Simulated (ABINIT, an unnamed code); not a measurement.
# Excitons of K2Se (Fm-3m): kernels and approximations, part 3 of 3

Aim: the absorption spectrum of K2Se (Fm-3m) with electron-hole interaction, and what each part of the kernel does.

ABINIT 10.8.3 and the unnamed code; LDA and many-body steps on it, plane waves. Known limits of the many-body steps: not at the basis limit; no spin-orbit coupling; coarse k mesh; bindings not settled in the k mesh.

So far. Step 8 (Dielectric constant by perturbation theory): The field response gives a mean ε∞ of 3.42, which the model screening below takes as its input. Step 10 (Empty states on the mesh, 4×4×4 mesh, 36 bands): On this mesh the gap is 2.005 eV.

## Step 11: Denser, shifted k mesh (4×4×4)

This step: Bethe-Salpeter equation on LDA with a scissors shift, plane waves, norm-conserving pseudopotentials.

Contents of run.abi:

```
acell 3*1.0 Angstrom
rprim 
  -0.000000000000 3.838000000000 3.838000000000
  3.838000000000 -0.000000000000 3.838000000000
  3.838000000000 3.838000000000 -0.000000000000
ntypat 2
znucl 19 34
natom 3
typat 1 1 2
xred 
  0.250000000000 0.250000000000 0.250000000000
  0.750000000000 0.750000000000 0.750000000000
  0.000000000000 0.000000000000 0.000000000000
pp_dirpath "pseudos"
pseudos "K.upf, Se.upf"
ecut 48
ngkpt 4 4 4
nshiftk 1
shiftk 0.11 0.21 0.31
kptopt 3
chksymbreak 0
istwfk *1
occopt 1
irdwfk 1
optdriver 99
bs_calctype 1
mbpt_sciss 1.161 eV
bs_loband 19
nband 27
bs_exchange_term 1
bs_coulomb_term 21
bs_coupling 0
bs_algorithm 2
bs_freq_mesh 0 9 0.05 eV
zcut 0.15 eV
ecuteps 3
ecutwfn 24
inclvkb 2
mdf_epsinf 3.42
irdden 1
bs_haydock_niter 300
bs_haydock_tol -0.02 0
indata_prefix "in"
outdata_prefix "out"
tmpdata_prefix "tmp"
```

Started as:

```sh
$ OMP_NUM_THREADS=1 mpirun -n 4 abinit run.abi > log
```

Numbers of over 12 decimals in the logs are rounded to 6 here.

The log of the run:

```text
.Version 10.8.3 of ABINIT. v10.8.2 released Aug 2026.

 Symmetries : space group Fm -3 m (#225); Bravais cF (face-center cubic)
[... echo of the input left out ...]
== DATASET  1 ==================================================================
-   mpi_nproc: 4, omp_nthreads: 1 (-1 if OMP is not activated)

--- !DatasetInfo
iteration_state: {dtset: 1, }
dimensions: {natom: 3, nkpt: 64, mband: 27, nsppol: 1, nspinor: 1, nspden: 1, mpw: 4298, }
cutoff_energies: {ecut:  24.0, pawecutdg:  -1.0, }
[...]
0.0500   3.2438   0.0023   2.7527   0.0010   3.1495   0.0020
   0.1000   3.2450   0.0046   2.7531   0.0019   3.1505   0.0040
[...]
0.4000   3.2681   0.0190   2.7628   0.0078   3.1704   0.0163
   0.4500   3.2748   0.0215   2.7655   0.0088   3.1762   0.0185

== END DATASET(S) ==============================================================
================================================================================

 -outvars: echo values of variables after computation  --------
           etotal      0.0000000000E+00
            nband          27
             nkpt          64
          spgroup         225
 [... the other variables as echoed above ...]

 Calculation completed.
```

Numbers from this step:

* direct gap of the transition levels: 3.302 eV
* transitions in the window: 1152
* Coulomb term of one mesh cell: 0.6182 eV

The ε₂ has structure finer than the step of the table below, so its rows give means over 0.5 eV, whole bins alone (the curve runs from 0 to 9 eV). Peaks (eV: height): BSE 2.70: 2.83, 3.35: 3.76, 5.30: 5.27; no electron-hole interaction 3.30: 1.31, 5.10: 3.85, 6.05: 5.11; Kohn-Sham, no shift 2.15: 1.32, 3.95: 3.85, 4.90: 5.10.

Mean over the three Cartesian directions of q; broadening 0.15 eV; transition window only. Limits: finite bands, cutoff and mesh; no spin-orbit coupling; exciton not shown settled in the k mesh. ε₂ against photon energy; means over each step:

```
photon energy (eV)     BSE  no electron-hole interaction  Kohn-Sham, no shift
               0.5  0.0209                       0.00986               0.0245
               1.0  0.0482                        0.0212               0.0592
               1.5  0.0963                        0.0364                0.143
               2.0   0.235                        0.0610                0.767
               2.5    1.48                         0.115                0.851
               3.0    1.88                         0.444                 2.24
               3.5    3.51                         0.907                 3.09
               4.0    2.76                          1.71                 3.64
               4.5    2.53                          2.97                 2.80
               5.0    3.29                          3.53                 4.76
               5.5    4.64                          2.91                 4.44
               6.0    3.08                          4.32                 3.16
               6.5    2.37                          4.61                 1.68
               7.0    1.52                          3.59                 1.64
               7.5    1.64                          2.03                0.763
               8.0   0.946                          1.66                0.190
               8.5   0.231                          1.14               0.0893
```

## Step 12: Empty states on the mesh, 4×4×4 mesh, 36 bands

This step: DFT, LDA, plane waves, norm-conserving pseudopotentials.

Changes to run.abi since step 11:

```diff
@@ -21,23 +21,10 @@
 chksymbreak 0
+iscf -2
+irdden 1
 istwfk *1
-occopt 1
-irdwfk 1
-optdriver 99
-bs_calctype 1
-mbpt_sciss 1.161 eV
-bs_loband 19
-nband 27
-bs_exchange_term 1
-bs_coulomb_term 21
-bs_coupling 0
-bs_algorithm 2
-bs_freq_mesh 0 9 0.05 eV
-zcut 0.15 eV
-ecuteps 3
-ecutwfn 24
-inclvkb 2
-mdf_epsinf 3.42
-irdden 1
-bs_haydock_niter 300
-bs_haydock_tol -0.02 0
+nband 36
+nbdbuf 4
+tolwfr 1e-09
+nstep 60
+prtvol 0
 indata_prefix "in"
```

The log of the run:

```text
.Version 10.8.3 of ABINIT. v10.8.2 released Aug 2026.

 Symmetries : space group Fm -3 m (#225); Bravais cF (face-center cubic)
[... echo of the input left out ...]
== DATASET  1 ==================================================================
-   mpi_nproc: 4, omp_nthreads: 1 (-1 if OMP is not activated)

--- !DatasetInfo
iteration_state: {dtset: 1, }
dimensions: {natom: 3, nkpt: 64, mband: 36, nsppol: 1, nspinor: 1, nspden: 1, mpw: 12151, }
cutoff_energies: {ecut:  48.0, pawecutdg:  -1.0, }
[...]
-0.41328   -0.32199    0.04195    0.04394    0.04395    0.12263    0.23787    0.23912
   0.30829    0.31141    0.31328    0.32227    0.32645    0.32765    0.39716    0.39800
   0.39882    0.44237    0.44490    0.45271
 prteigrs : prtvol=0 or 1, do not print more k-points.

== END DATASET(S) ==============================================================
================================================================================

 -outvars: echo values of variables after computation  --------
            nband          36
             nkpt          64
          spgroup         225
 [... the other variables as echoed above ...]

 Calculation completed.
```

Numbers from this step:

```yaml
gap: 2.005 eV
k_of_the_valence_top: -0.4725, -0.4475, 0.0775
k_of_the_conduction_bottom: 0.0275, 0.0525, 0.0775
least_direct_gap: 2.141 eV
k_points_computed: 64
lowest_point_of_the_top_converged_band_above_the_valence_top: 8.875 eV
```

On this mesh the gap is 2.005 eV.

## Step 13: Denser, shifted k mesh (4×4×4)

This step: Bethe-Salpeter equation on LDA with a scissors shift, plane waves, norm-conserving pseudopotentials.

Changes to run.abi since step 12:

```diff
@@ -21,10 +21,23 @@
 chksymbreak 0
-iscf -2
+istwfk *1
+occopt 1
+irdwfk 1
+optdriver 99
+bs_calctype 1
+mbpt_sciss 1.161 eV
+bs_loband 19
+nband 27
+bs_exchange_term 1
+bs_coulomb_term 21
+bs_coupling 0
+bs_algorithm 2
+bs_freq_mesh 0 9 0.05 eV
+zcut 0.15 eV
+ecuteps 3
+ecutwfn 24
+inclvkb 2
+mdf_epsinf 3.42
 irdden 1
-istwfk *1
-nband 36
-nbdbuf 4
-tolwfr 1e-09
-nstep 60
-prtvol 0
+bs_haydock_niter 300
+bs_haydock_tol -0.02 0
 indata_prefix "in"
```

The log of the run:

```text
.Version 10.8.3 of ABINIT. v10.8.2 released Aug 2026.

 Symmetries : space group Fm -3 m (#225); Bravais cF (face-center cubic)
[... echo of the input left out ...]
== DATASET  1 ==================================================================
-   mpi_nproc: 4, omp_nthreads: 1 (-1 if OMP is not activated)

--- !DatasetInfo
iteration_state: {dtset: 1, }
dimensions: {natom: 3, nkpt: 64, mband: 27, nsppol: 1, nspinor: 1, nspden: 1, mpw: 4298, }
cutoff_energies: {ecut:  24.0, pawecutdg:  -1.0, }
[...]
0.0500   3.2438   0.0023   2.7527   0.0010   3.1495   0.0020
   0.1000   3.2450   0.0046   2.7531   0.0019   3.1505   0.0040
[...]
0.4000   3.2681   0.0190   2.7628   0.0078   3.1704   0.0163
   0.4500   3.2748   0.0215   2.7655   0.0088   3.1762   0.0185

== END DATASET(S) ==============================================================
================================================================================

 -outvars: echo values of variables after computation  --------
           etotal      0.0000000000E+00
            nband          27
             nkpt          64
          spgroup         225
 [... the other variables as echoed above ...]

 Calculation completed.
```

This step gave:

| Quantity | Value |
| --- | --- |
| direct gap of the transition levels | 3.302 eV |
| transitions in the window | 1152 |
| Coulomb term of one mesh cell | 0.6182 eV |

## Step 14: Window without empty bands

Changes to run.abi since step 13:

```diff
@@ -16,6 +16,6 @@
 ecut 48
-ngkpt 4 4 4
+ngkpt 2 2 2
 nshiftk 1
-shiftk 0.11 0.21 0.31
-kptopt 3
+shiftk 0 0 0
+kptopt 1
 chksymbreak 0
@@ -28,16 +28,13 @@
 bs_loband 19
-nband 27
+nband 21
 bs_exchange_term 1
-bs_coulomb_term 21
+bs_coulomb_term 11
 bs_coupling 0
-bs_algorithm 2
-bs_freq_mesh 0 9 0.05 eV
+bs_algorithm 1
+bs_freq_mesh 0 6 0.05 eV
 zcut 0.15 eV
-ecuteps 3
+ecuteps 3.6
 ecutwfn 24
 inclvkb 2
-mdf_epsinf 3.42
-irdden 1
-bs_haydock_niter 300
-bs_haydock_tol -0.02 0
+irdscr 1
 indata_prefix "in"
```

The log of the run:

```text
.Version 10.8.3 of ABINIT. v10.8.2 released Aug 2026.

 Symmetries : space group Fm -3 m (#225); Bravais cF (face-center cubic)
================================================================================
 Values of the parameters that define the memory need of the present run
     intxc =       0    ionmov =       0      iscf =       7    lmnmax =       6
     lnmax =       6     mgfft =      48  mpssoang =       3    mqgrid =    3001
     natom =       3  nloc_mem =       1    nspden =       1   nspinor =       1
    nsppol =       1      nsym =      48    n1xccc =    2501    ntypat =       2
    occopt =       1   xclevel =       1
-    mband =          21        mffmem =           1         mkmem =           1
       mpw =        4314          nfft =      110592          nkpt =           3
================================================================================
  Rough estimation (10% accuracy) of disk space for files :
================================================================================

--------------------------------------------------------------------------------
------------- Echo of variables that govern the present computation ------------
--------------------------------------------------------------------------------
 -outvars: echo values of preprocessed input variables --------
            acell      1.8897261259E+00  1.8897261259E+00  1.8897261259E+00 Bohr

     bs_algorithm           1
     bs_freq_mesh      0.00000000E+00  2.20495933E-01  1.83746611E-03 Hartree
        bs_loband          19
      chksymbreak           0
             ecut      2.40000000E+01 Hartree
          ecuteps      3.60000000E+00 Hartree
          ecutwfn      2.40000000E+01 Hartree
-          fftalg         312
           irdscr           1
[...]
- 19.00000   9.00000  180309                  znucl, zion, pspdat
12 -1012 2 -1 2170                            pspcod,pspxc,lmax,lloc,mmax
     nproj     2     2     2
  pspatm : epsatm=    8.21740868
         --- l  ekb(1:nproj) -->
[...]
pspatm: atomic psp has been read  and splines computed

- Se Generated using ONCVPSP code by D. R. Hamann
- 34.00000  24.00000  180309                  znucl, zion, pspdat
12 -1012 2 -1 1198                            pspcod,pspxc,lmax,lloc,mmax
     nproj     2     2     2
  pspatm : epsatm=   25.89836092
         --- l  ekb(1:nproj) -->
[...]
1   -7.368149   -2.477856
             2  -10.200299   -4.476278
 pspatm: atomic psp has been read  and splines computed

   1.77799349E+03                                ecore*ucvol(ha*bohr**3)
--------------------------------------------------------------------------------

 ==== K-mesh for the wavefunctions ====
 Number of points in the irreducible wedge :     3
 Reduced coordinates and weights :

     1)     0.00000000E+00  0.00000000E+00  0.00000000E+00       0.12500
     2)     5.00000000E-01  0.00000000E+00  0.00000000E+00       0.50000
     3)     5.00000000E-01  5.00000000E-01  0.00000000E+00       0.37500

 Together with 48 symmetry operations and time-reversal symmetry
 yields     8 points in the full Brillouin Zone.

 ==== Q-mesh for the screening function ====
 Number of points in the irreducible wedge :     3
 Reduced coordinates and weights :

     1)     0.00000000E+00  0.00000000E+00  0.00000000E+00       0.12500
     2)     5.00000000E-01  0.00000000E+00  0.00000000E+00       0.50000
     3)     5.00000000E-01  5.00000000E-01  0.00000000E+00       0.37500

 Together with 48 symmetry operations and time-reversal symmetry
 yields     8 points in the full Brillouin Zone.

--- !ERROR
message: |
    BSp%nbnds cannot be smaller than homo
    while BSp%nbnds = 21 and Dtset%nelect =    42.00

--- !ERROR
message: |
    BSp%nbnds cannot be smaller than homo
    while BSp%nbnds = 21 and Dtset%nelect =    42.00

--- from the log ---
BSp%nbnds cannot be smaller than homo
    while BSp%nbnds = 21 and Dtset%nelect =    42.00
```

The run stopped with an error.

The program's words: BSp%nbnds cannot be smaller than homo while BSp%nbnds = 21 and Dtset%nelect =    42.00

The fault put into this input: window without empty bands.

## Step 15: The runs together

```
                           run   mesh  transitions  broadening (eV)  direct gap (eV)  lowest state (eV)  binding (eV)  mesh cell's term (eV)  tallest peak (eV)  height
                      excitons  2×2×2           96             0.15            3.198              2.408         0.791                  0.934               2.40    15.0
    triplet (no exchange term)  2×2×2           48             0.15            3.198              2.328         0.870                  0.934                  -       -
           beyond Tamm-Dancoff  2×2×2           48             0.15            3.198              2.410         0.788                  0.934               2.40    14.5
               model screening  2×2×2           96             0.15            3.198                  -             -                  1.236               2.20    13.6
denser, shifted k mesh (4×4×4)  4×4×4         1152             0.15            3.302                  -             -                  0.618               5.30    5.27
denser, shifted k mesh (4×4×4)  4×4×4         1152             0.15            3.302                  -             -                  0.618               5.30    5.27
```

## Step 16: What came out

```json
{
 "excitons": "lowest state 2.408 eV (not settled in the k mesh)",
 "triplet (no exchange term)": "lowest state 2.328 eV (not settled in the k mesh)",
 "beyond Tamm-Dancoff": "lowest state 2.410 eV (not settled in the k mesh)",
 "model screening": "tallest peak 2.2 eV",
 "denser, shifted k mesh (4×4×4)": "tallest peak 5.3 eV"
}
```

What this shows: On the 2×2×2 mesh the lowest exciton lies at 2.408 eV, 0.791 eV below the direct gap; one cell of the mesh carries a screened Coulomb term of 0.93 eV, so this binding is not shown settled. Triplet (no exchange term), against «excitons (2×2×2)»: the lowest state moves by −0.079 eV (keys changed: nband, bs_exchange_term and bs_freq_mesh). Triplets are dark. Beyond Tamm-Dancoff, against «excitons (2×2×2)»: the lowest state stays within 0.01 eV (keys changed: nband, bs_coupling and bs_freq_mesh). Model screening, against «excitons (2×2×2)»: the tallest peak goes from 2.40 eV to 2.20 eV (keys changed: bs_coulomb_term, bs_algorithm, irdscr, mdf_epsinf, irdden, bs_haydock_niter and bs_haydock_tol). Denser, shifted k mesh (4×4×4), against «model screening (2×2×2)»: the tallest peak goes from 2.20 eV to 5.30 eV (keys changed: ngkpt, shiftk, kptopt, nband, ecuteps and the band window). Denser, shifted k mesh (4×4×4), against «denser, shifted k mesh (4×4×4)»: the tallest peak stays. For «beyond Tamm-Dancoff» the program prints the energy to 0.01 eV alone, so further digits and smaller shifts mean nothing. A rigid shift treats all transitions alike. In the G0W0 table the openings from the upper filled bands to the empty bands at the same k run from +1.03 to +2.01 eV (median +1.77), where the shift is +1.16 eV, so peaks stand off by such differences. Lines within a few meV of each other can be one level split by numerical noise, or distinct levels. Screening is static and electronic alone, and only transitions inside the band window count. The 2×2×2 mesh is coarse for this cell, which bears on the long-range parts of exchange and screening. The many-body steps are scalar-relativistic: spin-orbit coupling is not in them.

[Paths, hosts, dates, memory and timing lines, banners, echoed tables and standing remarks are left out of the program output.]

[Logs are printed without paths, hosts, clocks, repeated set-up lines and the standing remarks that a program may print on its own settings, such as how far it seeks lower states.]

[Runs of the session that timed out or met a known fault of the program may be left out.]

[Hosts, paths, dates, database ids (printed as entryN), source tags and the programs' standing remarks are cut or masked in the printed files.]

[G0W0 gaps are taken among the corrected bands and points alone; a level outside them can change the order at an edge.]

[Where the unnamed code stands beside ABINIT at settings called matched, ABINIT's density can come from a denser mesh and the files from another edition; pairs whose starting gaps differed by over 0.03 eV were left out, so agreement reads better than it is.]
